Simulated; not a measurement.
# The vacancy V_Li in LiLaO2 (P2_1/c) at charge +1

Wanted: the geometry of V_Li at charge +1 in LiLaO2 (P2_1/c), and the states that it brings. We take a cell of 64 host atoms with 1 Li taken out.

Main program and level: unnamed code; plane-wave PAW DFT, PBEsol; relaxation and single points of a defect supercell at fixed charge in a uniform background.

Report form: the programs' logs are mostly left out.

## 1. Starting point

The cell holds 63 atoms: 15 Li, 16 La and 32 O. Cell: a = 10.981 Å, b = 9.563 Å, c = 10.981 Å, α = 111.2°, β = 111.8°, γ = 111.1°. It derives from LiLaO2 (space group P2_1/c). Nearest the centre at fractional (0.664, 0.676, 0.653): O51 at 1.91 Å, O55 at 1.99 Å, O43 at 2.13 Å, O39 at 2.13 Å, La31 at 2.75 Å, O56 at 2.87 Å, La27 at 2.95 Å, La26 at 3.09 Å. The cell carries charge +1.

The host's dielectric constants go in as inputs: (4.50, 4.58, 4.51) for the electrons alone, principal values (19.87, 20.07, 24.42) with the ions, from a response run on this crystal (DFPT, PBEsol) at that run's own cell.

The cell's shortest repeat is 9.6 Å.

## 2. Relaxation, PBEsol

Each atom starts 0.05 Å or so off its site in a random direction. Forces are taken at one point at (¼, ¼, ¼). The cell holds 1 electron fewer than the neutral one, with a uniform background that keeps it neutral on the whole.

File qp1.relax/input.yaml:

```yaml
crystal:
  lattice:
    - [-7.10172383, 6.15869257, 5.67639954]
    - [4.55785073, -6.15869257, 5.72242795]
    - [7.10172383, 6.15869257, -5.67639954]
  atoms:
    - { symbol: Li, position: [0.33570452, 0.3238903, 0.34722589] }
    - { symbol: Li, position: [0.33570452, 0.8238903, 0.84722589] }
    - { symbol: Li, position: [0.83570452, 0.3238903, 0.84722589] }
    - { symbol: Li, position: [0.83570452, 0.8238903, 0.34722589] }
    - { symbol: Li, position: [0.02333559, 0.4261097, 0.26181421] }
    - { symbol: Li, position: [0.02333559, 0.9261097, 0.76181421] }
    - { symbol: Li, position: [0.52333559, 0.4261097, 0.76181421] }
    - { symbol: Li, position: [0.52333559, 0.9261097, 0.26181421] }
[... 52 atom lines left out ...]
    - { symbol: O, position: [0.21369119, 0.43499896, 0.35171625] }
    - { symbol: O, position: [0.21369119, 0.93499896, 0.85171625] }
    - { symbol: O, position: [0.71369119, 0.43499896, 0.85171625] }
    - { symbol: O, position: [0.71369119, 0.93499896, 0.35171625] }
  supercell: [1, 1, 1]
  defects: [{ vacancy: 11 }]
total_charge: 1
basis:
  ecutwfc: 420
  xc_grid: 2
hamiltonian:
  xc: pbesol
kpoints:
  mp_grid: { grid: [1, 1, 1], shift: [0.25, 0.25, 0.25] }
scf:
  occupations: { method: fixed }
  max_iter: 100
output:
  forces: true
  charged_corrections:
    epsilon: [4.5, 4.58, 4.51]
    static_epsilon: [[20.94, 0.0, 1.74], [0.0, 19.87, 0.0], [1.74, 0.0, 23.55]]
relax:
  f_tol: 0.02
  max_steps: 80
  random_displacement: { amplitude: 0.05, seed: 2520 }
checkpoint:
  write: "../qp1.relax.run"
  compress: false
  write_wavefunctions: true
  write_every: 100000
```

The run is started by

```sh
$ dft run input.yaml --threads 4 --pin off --max-ram 7536MiB --backend cpu --events-out ev --progress --plain --runs-dir out
```

Run time: 64 s. Hardware: 4 threads of Arm Neoverse V1, shared host; peak memory 1.5 GiB.

Residual by cycle:

cycle, log10 residual and a bar from the least value:
```
        1        0.8 ##############################
       10       -1.2 #########
       19       -0.5 ################
       28       -0.5 #################
       37       -1.4 #######
       46       -1.7 ####
       55        0.0 ######################
       64       -1.5 ######
       73       -2.1 
       82        0.0 ######################
       91       -0.2 ####################
      100       -2.0 #
```

The run stopped without converging, so none of its numbers is a property of the system.

After 100 cycles the residual stands at 0.010, against 0.0048 at cycle 51 and a least value of 0.0048. The cap of 100 cycles in the input ended the loop.

The program's message: “Error: did not converge after 100 iterations: dr2 = 1.01e-2 (threshold 1.00e-5), under the density mixer `msr1`, which `scf.mixing.algorithm: auto` chose by the deck's other keys (type `scf.mixing.alg …”

## 3. Relaxing the atoms

The mend: a small smearing, so that levels that cross can share an electron.

qp1.relax_smeared/input.yaml, as its differences from qp1.relax/input.yaml of step 2:

```diff
@@ -81,3 +81,3 @@
 scf:
-  occupations: { method: fixed }
+  occupations: { method: fermi_dirac, width: 0.01 }
   max_iter: 100
@@ -93,3 +93,3 @@
 checkpoint:
-  write: "../qp1.relax.run"
+  write: "../qp1.relax_smeared.run"
   compress: false
```

Elapsed: 1.7 min, on 4 threads; peak memory 1.6 GiB; 6.4 min of CPU time.

Relaxation path:

```csv
step,energy less that of the first step (eV),largest force component (eV/Å)
1,0.0000,1.8239
2,-0.9508,0.6296
3,-1.2359,0.1902
4,-1.2953,0.1415
5,-1.3069,0.0478
6,-1.3149,0.0544
7,-1.3169,0.0241
8,-1.3178,0.0051
```

The atoms that moved most (Å, from the sites as typed, ahead of the random displacement, the mean shift of all atoms taken out):

```csv
atom,dx,dy,dz,length
Li7,-0.153,0.057,-0.493,0.519
La31,-0.081,-0.242,-0.048,0.259
O51,-0.071,-0.158,0.159,0.235
O39,0.200,-0.001,0.010,0.200
O55,-0.145,0.136,0.003,0.200
La27,0.130,0.015,-0.021,0.133
Li13,-0.018,-0.060,0.103,0.121
O43,0.051,0.027,0.094,0.111
```

The largest force component ends at 0.0051 eV/Å, within the tolerance of 0.02 eV/Å. The energy fell by 1.32 eV, counted from the randomly displaced start.

The atoms nearest to the centre after the run:

```csv
atom,distance (Å)
O51,2.110
O55,2.191
O43,2.239
O39,2.300
La31,2.509
La27,2.808
O56,2.960
La26,3.093
Li1,3.125
```

## 4. Single point

Defect states can disperse in a cell of this size, so the energy is taken again at a 2×2×2 shifted mesh, on the relaxed structure. This run also reports how far each state near the gap is spread.

The sampling is now a 2×2×2 shifted mesh.

File qp1.point/input.yaml:

```yaml
crystal:
  checkpoint: "../qp1.relax_smeared.run"
  host: checkpoint
total_charge: 1
basis:
  ecutwfc: 420
  xc_grid: 2
hamiltonian:
  xc: pbesol
kpoints:
  mp_grid: { grid: [2, 2, 2], shift: [0.5, 0.5, 0.5] }
scf:
  occupations: { method: fermi_dirac, width: 0.01 }
  max_iter: 100
output:
  forces: true
  eigenvalues: true
  charged_corrections:
    epsilon: [4.5, 4.58, 4.51]
    static_epsilon: [[20.94, 0.0, 1.74], [0.0, 19.87, 0.0], [1.74, 0.0, 23.55]]
    defect_position: [0.664295, 0.67611, 0.652774]
  eigenstates: { localisation: true }
  populations: true
  band_densities: [{ bands: [v1, v1] }, { bands: [c1, c1] }]
  write_density: true
  write_potential: true
  volumetric_format: npy
checkpoint:
  read: "../qp1.relax_smeared.run"
  write: "../qp1.point.run"
  compress: false
  write_wavefunctions: false
  write_every: 100000
```

Elapsed: 95 s, on 4 threads; peak memory 4.1 GiB.

Under PBEsol at a 2×2×2 shifted mesh the largest force component on this structure is 0.08 eV/Å.

From eigenstates.tsv, first k-point; energies on the run's zero. The participation number counts the atoms that a state is spread over, of 63; bands count from 0.

```csv
spin,band,energy (eV),occupation,participation,largest share on,share
both,200,8.179,2.00,26.7,O58,0.10
both,201,8.217,2.00,36.0,O60,0.05
both,202,8.244,2.00,31.4,O63,0.08
both,203,8.255,2.00,31.4,O51,0.08
both,204,8.283,2.00,26.6,O43,0.10
both,205,8.383,1.12,32.1,O58,0.05
both,206,8.417,0.07,28.9,O51,0.06
both,207,12.627,0.00,37.4,La24,0.06
both,208,12.669,0.00,40.1,La20,0.05
both,209,12.684,0.00,37.3,La27,0.06
both,210,12.742,0.00,39.3,La26,0.05
```

Valence electrons by atom (Löwdin), nearest atoms first, with the excess over far atoms of the same element, which can also hold differences between inequivalent host sites (the log counts sites from 0):

```csv
atom,distance from the centre (Å),electrons,excess
O51,2.11,6.594,-0.086
O55,2.19,6.622,-0.058
O43,2.24,6.564,-0.116
O39,2.30,6.501,-0.179
La31,2.51,10.103,-0.117
La27,2.81,10.153,-0.067
O56,2.96,6.690,0.010
La26,3.09,10.194,-0.026
```

Electrostatic potential energy in the bc plane at fractional x = 0.664, through the centre, with atoms of Li and La and O within 0.45 Å of it. With pseudopotentials it is smooth inside the atoms' cores, unlike the true potential.

Ten even steps from '_' (-34 eV) to '@' (14 eV), each cell a mean:
```
++++**%%@@@@%%@@@@%%%%%%%%@@@@@@@@@@%%%%%%%%@@@@@@%%**
____--##@@@@@@@@@@@@@@@@@@@@@@@@@@@@@@%%####@@@@##==..
::__--##@@@@@@@@@@@@@@##%%@@@@@@@@@@@@++::--%%%%==__::
__..++%%@@@@@@@@@@%%--..==@@@@@@@@@@%%==--**%%##::__..
--**%%@@@@@@@@@@@@**..::**@@@@@@@@@@@@%%@@@@@@##==....
%%%%%%%%@@@@@@@@@@%%##%%@@@@@@@@@@@@@@@@@@@@@@%%##**##
@@++::--%%@@@@%%%%%%%%@@@@@@@@@@@@@@@@@@@@@@@@@@@@%%@@
**..__--%%%%##++==++**%%@@@@@@@@@@@@@@@@@@@@@@@@@@@@@@
##++++%%%%**--______==##@@@@@@@@@@@@@@@@@@@@@@@@@@@@@@
@@@@@@@@##--________++%%@@@@@@@@@@@@@@@@@@@@@@@@%%%%%%
@@@@@@%%##--______==##@@@@@@@@@@@@@@@@@@@@@@@@%%##%%%%
@@@@@@%%##++====++##%%@@@@%%####%%@@@@%%##%%%%%%##%%%%
@@@@@@@@%%%%%%%%%%@@@@%%**==----**%%@@%%%%@@@@%%%%%%@@
@@@@@@@@@@@@@@@@@@@@%%++..______==##@@@@@@@@@@@@@@@@@@
@@@@@@@@@@##==++%%%%**::__==::__++%%@@@@@@@@@@@@%%%%@@
@@@@@@@@%%==--++@@%%**..______--##@@@@@@@@@@@@##==--##
@@@@@@@@@@####@@@@%%##==----++##@@@@@@@@@@@@@@++::==%%
@@@@@@@@@@@@@@@@@@@@%%%%##%%%%%%%%@@@@@@@@@@@@%%%%@@@@
@@@@@@@@%%####%%@@@@@@@@@@@@##--::**@@@@@@%%%%%%%%@@@@
@@@@@@##==::==%%@@@@@@@@@@@@==..::##@@%%**====++##%%@@
@@@@%%**::--**%%@@@@@@@@@@%%**++##@@%%++..____::**%%@@
@@@@@@##**##@@@@@@@@%%%%%%%%@@@@@@%%**..______::##%%@@
@@@@@@@@@@@@%%%%@@%%%%##%%%%@@@@@@%%++..____..++%%@@@@
%%%%%%@@@@%%**%%@@%%####%%%%@@@@@@%%**==--==**%%@@@@@@
```
Columns run along b (9.6 Å; values clipped at the 3rd and 97th percentile), rows up along c (11.0 Å). Atoms in or near the plane, at fractional coordinates: Li at (0.18, 0.16), La at (0.25, 0.56), La at (0.75, 0.07), La at (0.00, 0.89), La at (0.51, 0.40), O at (0.05, 0.66), O at (0.55, 0.17), O at (0.72, 0.84), O at (0.43, 0.85), O at (0.94, 0.35).

Valence density in the bc plane at fractional x = 0.664, through the centre, with atoms of Li and La and O within 0.45 Å of it. It is the smooth field of the valence electrons, not physical close to the nuclei.

Ten steps, logarithmic in the rise over the least value, from '_' (0.0 e/Å³) to '@' (5.0 e/Å³), each cell a mean:
```
++++++====++++==------::::....____..--======--::::--++
####**==------::::::--------::......--++****++====**##
####**==::......::--++****==::....::++##%%%%**==**####
####++--........--**%%@@%%++--..::--**%%%%##++++**####
**++==--::....::==##@@@@##==::..::--++++++==--==**####
====++++==--::::==**##**==::......::::::::....::======
++##%%%%**--::--======--::..__________________....::--
##@@@@%%++--==++****++--......__________________..::==
**%%##**==++**######**==::::....__________........::==
======--==**########++==----::..______..::----::------
::::..::==**######**==------::......::==++++======----
......::==++****++--::::------------==**##**++==----::
..____..::--====--::::--++******++==++****++==--::::..
::......::==++++==----++########**========--::::::----
--::..::==**####++==++##########**--::::....::==++**++
==::::--++%%%%##++==++########**==::......::==**%%%%**
--::::--++****++----==******++==--::::....::++##%%%%++
......::--==--::....::------==++**++--::::--==****++--
........--++==..........::==**%%%%##==--::--======::..
......--%%@@##::........--++%%@@@@##==--++****++==::..
::::::**@@@@**::::....::--++####**====++########++--::
----::--++==--==----::----======----++########**++----
--::::::--==****++==--==----::....--++########++------
----::--==**##**++====----::..__..::==******==--::::--
```
Columns run along b (9.6 Å), rows up along c (11.0 Å). Atoms in or near the plane, at fractional coordinates: Li at (0.18, 0.16), La at (0.25, 0.56), La at (0.75, 0.07), La at (0.00, 0.89), La at (0.51, 0.40), O at (0.05, 0.66), O at (0.55, 0.17), O at (0.72, 0.84), O at (0.43, 0.85), O at (0.94, 0.35).

From the caveats of place-levels on the PBEsol run of this state at a 2×2×2 shifted mesh, each cut to its opening words:

- charge +1: it parts from the run at its places by a charge that spreads by about 3.5 Å along one vector (1.3 Å or more is wide), by its potential at epsilon [4.5, 4.58, [...]
- charge +1: a band-filling correction moves a carrier to the host's band edge, which changes its energy by -0.165 eV
- charge +1: its displacements don't fall off away from the defect: farther atoms stand 0.046 Å off the host's places

## 5. What came out

```
charge                                                                 : +1
total moment                                                           : none, the run has no spin polarisation
energy gained in the first finished relaxation of this state as set up : 1.32 eV, from the randomly displaced start
largest displacement from the ideal sites                              : 0.52 Å
atoms nearest to the centre                                            : O 2.11, O 2.19, O 2.24, O 2.30, La 2.51, La 2.81 Å
states at the filling edge                                             : filled in part
```

In words: At charge +1 the cell relaxes by 1.32 eV from its start (a figure that depends in part on that start) in its first finished relaxation; after the last one (PBEsol) atoms stand up to 0.52 Å from the ideal sites. place-levels (PBEsol) holds charge +1 at 0 μB (lowest) and 2 μB (0.02 eV over the lowest), and puts (+1/0) at 0.00 eV (with band filling) above the valence top, with a gap of 3.74 eV. The energy fell by 1.318 eV from the randomly displaced start; against the sites as typed, Li7 ends farthest off, by 0.52 Å, once the mean shift is taken out. Against a neutral run at the same places, place-levels reads the difference in charge as wide (3.53 Å where it is widest against the cell, wide from 1.27 Å); the carrier so read can be that of either run. Under PBEsol at a 2×2×2 shifted mesh, some levels at the filling edge are filled in part, under a smearing of 0.01 eV. Under PBEsol at a 2×2×2 shifted mesh, the place-levels run that reads this state adds a band-filling term of -0.16 eV, which it does where it finds carriers beyond a band edge of the host. Fixed occupations did not converge here, and a width of 0.01 eV did. Keep in mind: PBEsol makes the gap too small and tends to spread out bound carriers; spin–orbit coupling, which can matter with heavy atoms, is left out.

[Logs are printed without paths, hosts, clocks, repeated set-up lines and the standing remarks that a program may print on its own settings, such as how far it seeks lower states.]

[Hosts, paths, dates, database ids (printed as entryN), source tags and the programs' standing remarks are cut or masked in the printed files.]

[A defect's name tells the site on which it was built; relaxed atoms can leave that site.]

[For some hosts the program warned that the k-mesh of the response run may be too coarse for force constants and the static dielectric constant; such warnings are not shown here.]
